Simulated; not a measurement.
# Quasiparticle gap of ZnGeP2 (I-42d), part 2 of 2

Wanted: the gap of ZnGeP2 (I-42d) with a many-body correction, and the time that it takes.

PBE, then G0W0 on it, plane waves, PAW. Known limits of the many-body steps: finite bands, screening cutoff and k mesh; no spin-orbit coupling in G0W0; d shells not analysed.

So far. Step 3 (The PBE band structure): Over mesh and path the gap is 1.197 eV, from k = Γ to k = (0.000, 0.000, 0.500). The least direct gap found is 1.328 eV, at k = Γ.

The database entry behind the starting cell differs from later determinations by our own check (c about 0.5 % long), so it need not match the best structure at ambient conditions.

In doubt: masses and optical values from hybrid runs of this build are listed as unsure (in some of the runs), which bears on the screening that GW takes from such a start.

### Step 4. The quasiparticle correction

G0W0 replaces the xc potential by a self-energy built once from the orbitals of the start. Levels are corrected in the window of bands that the input names, at points of the mesh.

This step: G0W0 on PBE, plane waves, PAW.

Contents of input.yaml:

```yaml
crystal:
  lattice:
    - [-2.73, 2.73, 5.38]
    - [2.73, -2.73, 5.38]
    - [2.73, 2.73, -5.38]
  atoms:
    - { symbol: Zn, position: [0.0, 0.0, 0.0] }
    - { symbol: Zn, position: [0.75, 0.25, 0.5] }
    - { symbol: Ge, position: [0.5, 0.5, 0.0] }
    - { symbol: Ge, position: [0.25, 0.75, 0.5] }
    - { symbol: P, position: [0.375, 0.3778799897, 0.5028799897] }
    - { symbol: P, position: [0.6221200103, 0.125, 0.9971200103] }
    - { symbol: P, position: [0.875, 0.8721200103, 0.4971200103] }
    - { symbol: P, position: [0.1278799897, 0.625, 0.0028799897] }
kpoints:
  mp_grid: { grid: [4, 4, 4] }
hamiltonian:
  xc: pbe
scf:
  occupations: { method: fixed }
gw:
  n_empty_bands: 953
  ecut_chi: 190.0
  qp_bands: [v2, c2]
  qp_kpoints: band_edges
  screening: { model: contour_deformation }
```

Started as:

```sh
$ dft run input.yaml --threads 3 --pin off --max-ram 92160MiB --backend cuda --events-out ev --progress --plain --runs-dir out --devices 1 --max-vram 13GiB
```

Numbers of over 12 decimals in the logs are rounded to 6 here.

Log:

```text
GPUs: using 1 of 1 available (devices: 1).
[...]
GPU FFT provider: cuFFT
GPU libraries: cuBLAS 13.8.2, cuFFT 12.4.0, cuSOLVER 12.3.4
Crystal: 8 atoms, lattice volume = 160.386 Å³
Basis set: ecut = 420 eV, 3081 PW (Γ)
Bands: 44, of which v1, the nominal top of the filled ones, is band 36 counted from 1 (35 counted from 0)
Symmetry: 8 space group operations
[...]
k-points: 13 of 64 (time reversal used)
[...]
GPU buffer pool allocated for 91125 grid points (all kernels)
[...]
SCF iter   1: F=—  HF=-18252.569175 eV  |F-HF|=—  |Δ(HF+E_count)|=         —  Δρ=6.40e-4  dr2=3.59e-4  ethr=1.77e-3  ⟨swp⟩=5.1  Hψ=2194  notcnv=0  defer=61
[...]
SCF iter   7: F=-18252.565913 eV  HF=-18252.565913 eV  |F-HF|=7.27e-9  |Δ(HF+E_count)|=   2.08e-7  Δρ=1.75e-6  dr2=5.48e-9  ethr=1.39e-10  ⟨swp⟩=12.1  Hψ=2479  notcnv=0
SCF 1 converged in 7 iterations: F = -18252.565913 eV  dr2 = 5.48e-9
[...]
the band table was solved once the SCF had ended and its energy, with any forces and stress, was formed, with the checks that follow a solve (2261 applications of the Hamiltonian). They found nothing against the state; the energy, forces and stress were not computed again (output.eigenvalues in the input reference)
[...]
G₀W₀ screening: q 1/13
[... further progress lines ...]
[...]
SCF converged after 7 iterations
Free energy (F): -18252.565913 eV
[...]
Internal energy: -18252.565913 eV  (E = F + TS)
E sigma→0 (E₀):  -18252.565913 eV
Fermi energy:    7.334774 eV
[...]
--- Band table (eV; the first three rows and the last of 13) ---
  k-point 0: bands = [... 32 lower, 4.7614, 7.2530, 7.2530, 7.3348, 8.6624, 8.7349, 8.9515, 10.4792, ... 4 higher]
  k-point 1: bands = [... 32 lower, 5.2171, 5.5731, 6.0652, 7.0140, 9.1708, 9.4132, 10.2980, 11.0496, ... 4 higher]
  k-point 2: bands = [... 32 lower, 6.1341, 6.1341, 6.5867, 6.5867, 8.5310, 8.5310, 10.3444, 10.3444, ... 4 higher]
  k-point 12: bands = [... 32 lower, 5.4135, 5.4135, 5.9800, 5.9800, 8.5756, 8.5756, 8.8211, 8.8211, ... 4 higher]
--- G₀W₀: contour deformation, 7 samples at zero and on the imaginary axis and 1 off it, 64 q-points, 953 empty bands' worth ---
  eigenvalues of the whole cell's RPA ε∞ on this k-mesh (on a slab, of 1 + 4πα/V) = 12.7317, 12.7317, 13.1843; static W/v taken at q = 0 is 0.077708
  bands read: the sum over 989 bands ends inside a degenerate multiplet in 4 slots, whose members it reads at an even weight; the widest, k=2: bands 989 to 990 (counted from 1) at 1/2 each
  gw.qp_kpoints: band_edges: 9 of 13 stored k-points solved, in 1 pass; an edge of the gap read off the rows below is read off those points alone
    valence top: of the k-points left out ik 4 came nearest to being solved in a further pass, in band 36 (counted from 1, as in the quasiparticle table): it holds the edge there only if its correction is more favourable than any solved in that band by at least 0.937 eV; those differ by 0.070 eV
    conduction bottom: of the k-points left out ik 7 came nearest to being solved in a further pass, in band 38 (counted from 1, as in the quasiparticle table): it holds the edge there only if its correction is more favourable than any solved in that band by at least 0.473 eV; those differ by 0.235 eV
    ik  band        ε_KS         Σx   Σc(E_QP)       V_xc       Z   E_QP_lin       E_QP  E_QP is
     0    35      7.2530   -18.1191     1.2003   -16.2974  0.7570     6.6258     6.6316  root
     0    36      7.3348   -18.1300     1.2151   -16.2933  0.7565     6.7073     6.7132  root
     0    37      8.6624   -11.2074    -4.1522   -15.4946  0.7670     8.7977     8.7975  root
     0    38      8.7349    -7.7564    -3.7251   -11.3545  0.7834     8.6081     8.6078  root
     1    35      6.0652   -17.2019     1.7376   -14.8005  0.7453     5.3916     5.4014  root
     1    36      7.0140   -17.9259     1.3335   -15.9538  0.7550     6.3689     6.3756  root
     1    37      9.1708    -8.7259    -3.9393   -12.6425  0.7731     9.1482     9.1482  root
     1    38      9.4132   -10.5959    -4.1256   -14.8232  0.7574     9.5151     9.5149  root
     2    35      6.5867   -17.8092     1.6559   -15.4782  0.7500     5.9030     5.9116  root
     2    36      6.5867   -17.8092     1.6559   -15.4782  0.7500     5.9030     5.9116  root
     2    37      8.5310   -10.2345    -3.8646   -14.1503  0.7708     8.5822     8.5822  root
     2    38      8.5310   -10.2345    -3.8646   -14.1503  0.7708     8.5822     8.5822  root
     3    35      6.4448   -17.0823     1.3853   -15.0637  0.7526     5.8041     5.8114  root
     3    36      6.9418   -17.7229     1.3118   -15.7816  0.7547     6.3059     6.3124  root
     3    37      9.4172   -10.3201    -4.0057   -14.3862  0.7608     9.4776     9.4775  root
     3    38      9.6791    -9.6503    -4.2178   -13.9348  0.7594     9.7458     9.7457  root
     6    35      6.6633   -17.7698     1.4940   -15.6209  0.7524     6.0008     6.0085  root
     6    36      6.6982   -17.6503     1.4592   -15.5427  0.7526     6.0424     6.0498  root
     6    37      8.8212   -10.0020    -3.9402   -14.0022  0.7684     8.8813     8.8812  root
     6    38      9.1411    -9.2146    -3.9385   -13.1534  0.7694     9.1413     9.1414  root
     8    35      6.5847   -17.2655     1.3614   -15.2688  0.7537     5.9424     5.9495  root
     8    36      6.5847   -17.2655     1.3614   -15.2688  0.7537     5.9424     5.9495  root
     8    37      8.7358    -8.3444    -3.7962   -12.0896  0.7778     8.6849     8.6848  root
     8    38      9.2371   -10.2164    -3.9290   -14.1953  0.7610     9.2870     9.2869  root
     9    35      5.6272   -16.9820     1.9149   -14.3883  0.7398     4.9372     4.9485  root
     9    36      6.7037   -17.6631     1.4293   -15.5878  0.7530     6.0504     6.0577  root
     9    37      8.8805    -9.0948    -3.7972   -12.8631  0.7718     8.8516     8.8516  root
     9    38      9.1721    -8.9745    -3.9561   -12.9249  0.7698     9.1663     9.1663  root
    10    35      6.1065   -17.6514     1.6920   -15.2877  0.7478     5.4257     5.4349  root
    10    36      6.4878   -17.5199     1.6936   -15.1502  0.7485     5.8028     5.8119  root
    10    37      8.9647    -9.0072    -3.8932   -12.9120  0.7710     8.9764     8.9764  root
    10    38      9.8824    -9.2277    -4.4250   -13.7609  0.7582     9.9907     9.9905  root
    12    35      5.9800   -17.1986     1.8940   -14.6125  0.7435     5.2772     5.2880  root
    12    36      5.9800   -17.1986     1.8940   -14.6125  0.7435     5.2772     5.2880  root
    12    37      8.5756    -9.3569    -3.7327   -13.0725  0.7724     8.5585     8.5585  root
    12    38      8.5756    -9.3569    -3.7327   -13.0725  0.7724     8.5585     8.5585  root
```

It took 1.7 min on 1 × NVIDIA H100 80GB HBM3 (shared by 6 runs) with 3 threads of AMD EPYC 7R13 (Zen 3), shared host; peak memory 3.6 GiB; 2.9 min of CPU time.

Numbers from this step:

```
bands summed                                    : 989
RPA ε∞ on this mesh (eigenvalues)               : 12.73, 12.73, 13.18
plane waves in the screening matrix             : 977
q-points in the mesh                            : 64
G0W0 gap over the corrected points              : 1.845 eV
k of the valence top                            : 0, 0, 0
k of the conduction bottom                      : -0.5, -0.5, -0.5
starting gap on the mesh                        : 1.196 eV
Z at the valence top                            : 0.7565
Z at the conduction bottom                      : 0.7724
least direct G0W0 gap over the corrected points : 1.895 eV
```

Over 9 of 13 irreducible mesh points the G0W0 gap is 1.845 eV, from k = Γ to k = (-0.500, -0.500, -0.500). The PBE gap of this run on the mesh is 1.196 eV. Other states bound it: the two that bound the G0W0 gap lie 1.241 eV apart in PBE, so state for state the correction is 1.845 − 1.241 = +0.604 eV, while gap against gap it is 1.845 − 1.196 = +0.649 eV. The start of this run differs from the step before in mesh (6×6×6 and 4×4×4).

Labels follow the order of the start: v1 is the top filled band, c1 the lowest empty one; levels that stay degenerate share a row, the window can cut a multiplet, doubted levels are not marked in this list, bands outside the window were not corrected, and the list may be a part of the corrected levels. Levels before and after the correction, in eV, zero at the valence-band top of each column:

|  | conduction bottom | valence top |
| --- | --- | --- |
| Kohn-Sham | 1.20 | 0.00 |
| G0W0 | 1.85 | 0.00 |

|  | level | occupation | energy (eV) |
| --- | --- | --- | --- |
| Kohn-Sham | Γ v2 | 2 | -0.082 |
| Kohn-Sham | Γ v1 | 2 | 0.000 |
| Kohn-Sham | Γ c1 | 0 | 1.328 |
| Kohn-Sham | Γ c2 | 0 | 1.400 |
| Kohn-Sham | (-0.5 -0.5 -0.5) v2-v1 | 2 | -1.355 |
| Kohn-Sham | (-0.5 -0.5 -0.5) c1-c2 | 0 | 1.241 |
| G0W0 | Γ v2 | 2 | -0.082 |
| G0W0 | Γ v1 | 2 | 0.000 |
| G0W0 | Γ c1 | 0 | 2.084 |
| G0W0 | Γ c2 | 0 | 1.895 |
| G0W0 | (-0.5 -0.5 -0.5) v2-v1 | 2 | -1.425 |
| G0W0 | (-0.5 -0.5 -0.5) c1-c2 | 0 | 1.845 |

The parts of the quasiparticle energy for the two states that bound the G0W0 gap, in eV on the run's own scale (QP = start + Σx + Σc − Vxc, with Σc at the quasiparticle energy):

| edge | k | band | start | Σx | Σc | Vxc | Z | QP |
| --- | --- | --- | --- | --- | --- | --- | --- | --- |
| valence top | Γ | 36 | 7.335 | −18.130 | 1.215 | −16.293 | 0.756 | 6.713 |
| conduction bottom | (-0.500, -0.500, -0.500) | 37 | 8.576 | −9.357 | −3.733 | −13.072 | 0.772 | 8.559 |

### Step 5. Spin-orbit coupling

This run has two-component orbitals with spin-orbit coupling.

This step: DFT, PBE with spin-orbit coupling, plane waves, PAW.

input.yaml, the sections that differ from step 4:

```yaml
kpoints:
  mp_grid: { grid: [6, 6, 6] }
  band_path:
    path:
      - [0.0, 0.0, 0.0]
      - [0.0, 0.0, 0.5]
      - [0.25, 0.25, 0.25]
      - [0.0, 0.5, 0.0]
      - [0.5, 0.5, -0.5]
      - [0.31437256, 0.68562744, -0.31437256]
      - [-0.31437256, 0.31437256, 0.31437256]
      - [-0.12874511, 0.12874511, 0.5]
    npoints: 1
scf:
  occupations: { method: fermi_dirac, width: 0.02 }
  n_extra_bands: 12
magnetization:
  noncollinear: true
  spin_orbit: true
output:
  eigenvalues: true
  forces: true
  stress: true
# crystal, hamiltonian: as in step 4
# gw: removed
```

Log:

```text
[...]
GPUs: using 1 of 1 available (devices: 1).
[...]
non-collinear run that drives no moment, with spin-orbit: no starting moment large enough to seed its density (crystal.atoms[].spin), no starting occupations that ask for one, no magnetisation constraint and no magnetic field, so the semilocal B_xc is pinned to zero
[...]
GPU FFT provider: cuFFT
GPU libraries: cuBLAS 13.8.2, cuFFT 12.4.0, cuSOLVER 12.3.4
Crystal: 8 atoms, lattice volume = 160.386 Å³
Basis set: ecut = 420 eV, 3081 PW (Γ), exchange–correlation on 90×90×90 points (8 copies of the dense FFT grid, shifted against one another)
Bands: 84, of which v1, the nominal top of the filled ones, is band 72 counted from 1 (71 counted from 0)
Symmetry: 8 space group operations + 8 with time reversal
[...]
k-points: 30 of 216 (time reversal used)
Projection manifold: j_resolved (fully-relativistic pseudo-atomic orbitals)
[...]
GPU buffer pool allocated for 91125 grid points (all kernels)
[...]
SCF iter   1: F=—  HF=-18253.610298 eV  |F-HF|=—  |Δ(HF+E_count)|=         —  Δρ=4.02e-2  dr2=3.03e0  dr2_m=0.00e0 (ungated)  ethr=3.10e-3  |M|=0.00e0 ∫|m|=0.00e0 μB  |m|>n=0.0e0 m-floor=0.0e0 τ_xc=0.0e0  β_m=0.30  ⟨swp⟩=8.5  Hψ=13191  notcnv=0  defer=2
[...]
spin=Noncollinear: Resta preconditioning applied to the charge; magnetization (m_x, m_y, m_z) channels mix plain (no charge-response kernel on spin).
[...]
site 3: m = (+0.0000, +0.0000, +0.0000) μB, |m| = 0.0000 μB  (R = 0.97 Å)
  site 4: m = (+0.0000, +0.0000, +0.0000) μB, |m| = 0.0000 μB  (R = 0.97 Å)
  site 5: m = (+0.0000, +0.0000, +0.0000) μB, |m| = 0.0000 μB  (R = 0.97 Å)
  site 6: m = (+0.0000, +0.0000, +0.0000) μB, |m| = 0.0000 μB  (R = 0.97 Å)
  site 7: m = (+0.0000, +0.0000, +0.0000) μB, |m| = 0.0000 μB  (R = 0.97 Å)
Free energy (F): -18252.924441 eV
[...]
Internal energy: -18252.924441 eV  (E = F + TS)
E sigma→0 (E₀):  -18252.924441 eV
Fermi energy:    7.922535 eV
[...]
--- Forces (eV/Å), atoms counted from 1 ---
  atom   1  Zn     0.00000000     0.00000000     0.00000000
  atom   2  Zn     0.00000000    -0.00000000     0.00000000
  atom   3  Ge     0.00000000     0.00000000     0.00000000
  atom   4  Ge     0.00000000    -0.00000000     0.00000000
  atom   5  P     -0.00381969    -0.00000000     0.00000000
  atom   6  P      0.00000000     0.00381969    -0.00000000
  atom   7  P      0.00381969    -0.00000000    -0.00000000
  atom   8  P     -0.00000000    -0.00381969    -0.00000000
  max |Σ_I F_I| component: 1.86e-17 eV/Å
--- Stress (GPa, compression-positive) ---
        1.724795       0.000000       0.000000
       -0.000000       1.724795       0.000000
        0.000000      -0.000000       1.766194
  P = ⅓ Tr σ = 1.7386 GPa (17.386 kbar)
--- Band table (eV; the first three rows and the last of 30) ---
  k-point 0: bands = [... 68 lower, 7.2765, 7.2765, 7.3430, 7.3430, 8.6619, 8.6619, 8.7341, 8.7341, ... 8 higher]
  k-point 1: bands = [... 68 lower, 6.6220, 6.6389, 7.1445, 7.1492, 9.0020, 9.0024, 9.3434, 9.3534, ... 8 higher]
  k-point 2: bands = [... 68 lower, 6.1189, 6.1306, 6.8451, 6.8483, 9.2158, 9.2159, 9.2851, 9.2957, ... 8 higher]
  k-point 29: bands = [... 68 lower, 5.9783, 5.9783, 5.9783, 5.9783, 8.5751, 8.5751, 8.5751, 8.5751, ... 8 higher]
[key lines of the parts left out:]
SCF converged after 9 iterations
Magnetization: |M| = 0.0000 μB,  M = (+0.0000, +0.0000, +0.0000) μB
```

It took 9.8 s on 1 × NVIDIA H100 80GB HBM3 (shared by 6 runs) with 3 threads; peak memory 1.1 GiB; 15 s of CPU time.

Numbers from this step:

```yaml
pressure: 1.739 GPa
gap: 1.185 eV
valence_top_at: Γ
conduction_bottom_at: X
least_direct_gap: 1.319 eV
```

Over mesh and listed points the gap is 1.185 eV, from k = Γ to k = (0.000, 0.000, 0.500). The least direct gap found is 1.319 eV, at k = Γ. PBE+SOC against PBE: 1.185 − 1.197 = −0.012 eV, with the same mesh, set of files (read in its fully relativistic form for the spin-orbit run) and cutoff, and both edges at the same k points. The spin-orbit run sees mesh and listed points alone, so its gap is an upper bound: the coupling can move an edge off these points, the more so as this crystal has no centre of inversion, and the change over the zone, its sign included where it is small, is not known.

### Step 6. Side by side

Each gap is the least one over the points named; times are wall times on shared hosts, not benchmarks. A G0W0 time includes the run's own self-consistent start. Runs with listed points see these and the mesh alone, so an edge that moves elsewhere is missed. Rows marked * are further runs, not shown as steps, whose inputs differ from the G0W0 step on the same start in the columns given; solver thresholds can differ too.

| level | mesh | files, cutoff | bands summed, screening | points | gap (eV) | valence top | conduction bottom | least direct gap (eV) | time |
| --- | --- | --- | --- | --- | --- | --- | --- | --- | --- |
| PBE | 6×6×6 | soft_2 PAW, 420 eV | - | mesh and path | 1.197 | Γ | (0.000, 0.000, 0.500) | 1.328 | 7.8 s |
| PBE+SOC | 6×6×6 | soft_2 PAW, 420 eV | - | mesh and listed points | 1.185 | Γ | (0.000, 0.000, 0.500) | 1.319 | 9.8 s |
| G0W0@PBE* | 4×4×4 | soft_2 PAW, 420 eV | 192, 57 eV | 10 of 13 irreducible mesh points | 1.711 | Γ | Γ | 1.711 | 20 s |
| G0W0@PBE* | 4×4×4 | soft_2 PAW, 420 eV | 479, 114 eV | 9 of 13 irreducible mesh points | 1.819 | Γ | (-0.500, -0.500, -0.500) | 1.833 | 39 s |
| G0W0@PBE | 4×4×4 | soft_2 PAW, 420 eV | 989, 190 eV | 9 of 13 irreducible mesh points | 1.845 | Γ | (-0.500, -0.500, -0.500) | 1.895 | 1.7 min |
| G0W0@PBE* | 4×4×4 | soft_2 PAW, 420 eV | 479, 114 eV, plasmon pole | 9 of 13 irreducible mesh points | 1.797 | Γ | Γ | 1.797 | 40 s |

### Step 7. Results

| Property | Result |
| --- | --- |
| PBE gap over mesh and path | 1.197 eV, from k = Γ to k = (0.000, 0.000, 0.500) |
| G0W0@PBE gap over 9 of 13 irreducible mesh points | 1.845 eV, from k = Γ to k = (-0.500, -0.500, -0.500) |
| PBE+SOC gap over mesh and listed points | 1.185 eV |
| GW settings | 4×4×4 mesh, 953 empty bands, screening to 190 eV |
| known limits | finite bands, screening cutoff and k mesh; no spin-orbit coupling in G0W0; d shells not analysed |

Over 9 of 13 irreducible mesh points the G0W0 gap is 1.845 eV, from k = Γ to k = (-0.500, -0.500, -0.500). The PBE gap of this run on the mesh is 1.196 eV. Other states bound it: the two that bound the G0W0 gap lie 1.241 eV apart in PBE, so state for state the correction is 1.845 − 1.241 = +0.604 eV, while gap against gap it is 1.845 − 1.196 = +0.649 eV. The valence state moves by 6.713 − 7.335 = −0.622 eV and the conduction state by 8.559 − 8.576 = −0.017 eV, on the run's own scale; how far single levels stand from their limit in bands is not shown. Both edges that PBE shows over mesh and path lie at k points where levels were corrected. G0W0 has the conduction bottom at another k point than that. Levels at other points were not corrected, so a lower G0W0 gap elsewhere in the zone is not ruled out. From 192 bands and 57 eV to 989 bands and 190 eV the gap moves by 1.845 − 1.711 = +0.134 eV (rung by rung 1.711, 1.819, 1.845 eV); bands and screening cutoff rise together, so their parts are not told apart. The states that bound the gap change along the series, so no limit is drawn and it is not known. With the plasmon pole model in place of the contour deformation model and all else as in the G0W0@PBE row with 479 bands, the gap differs by 1.797 − 1.819 = −0.022 eV; an edge lies at another k point, so this need not be the shift of one pair of states. G0W0 on other starts in this series, not shown as steps and not all at these settings: 2.132 eV on HSE06 (4×4×4, soft_2 PAW, 479 bands, 114 eV) and 2.294 eV on PBE0 (4×4×4, soft_2 PAW, 479 bands, 114 eV). PBE+SOC against PBE: 1.185 − 1.197 = −0.012 eV, with the same mesh, set of files (read in its fully relativistic form for the spin-orbit run) and cutoff, and both edges at the same k points. The spin-orbit run sees mesh and listed points alone, so its gap is an upper bound: the coupling can move an edge off these points, the more so as this crystal has no centre of inversion, and the change over the zone, its sign included where it is small, is not known. What spin-orbit coupling does to the G0W0 levels was not computed, so no sum with the G0W0 gap is formed. The G0W0 runs are scalar-relativistic. One-shot GW is known to converge slowly in bands for compounds with shallow d shells. The cell holds Zn; the filling of the d shell and its place against the gap were not analysed here. No pair of G0W0 runs that differ in the mesh alone is shown (4×4×4 is a supercell whose nearest images lie 22 Å apart), so the error from the mesh is not known here. G0W0@PBE runs of this series with other atomic data on the same mesh, not shown as steps, give 1.814 eV (hard PAW, 820 eV, 487 bands, screening to 114 eV; the table's row with the same empty bands and screening cutoff has 1.819 eV); where bands and cutoffs differ too, the part of the files is not isolated.

[Paths, hosts, dates, memory and timing lines, banners, echoed tables and standing remarks are left out of the program output.]

[Logs are printed without paths, hosts, clocks, repeated set-up lines and the standing remarks that a program may print on its own settings, such as how far it seeks lower states.]

[Runs of the session that timed out or met a known fault of the program may be left out.]

[Cells called generated may have been cut or substituted from an entry of the Crystallography Open Database or the Materials Project.]

[Hosts, paths, dates, database ids (printed as entryN), source tags and the programs' standing remarks are cut or masked in the printed files.]

[Where an RPA ε∞ is given, it is that of the G0W0 mesh and is not shown converged in it. Names of k-points follow the symmetry that the program found, which can be lower than the space group named. Band edges on a path are those of the sampled points; other points can move an edge, and change direct to indirect where valleys lie close.]

[Hybrid gaps are those of their k-mesh and are not shown converged in it.]
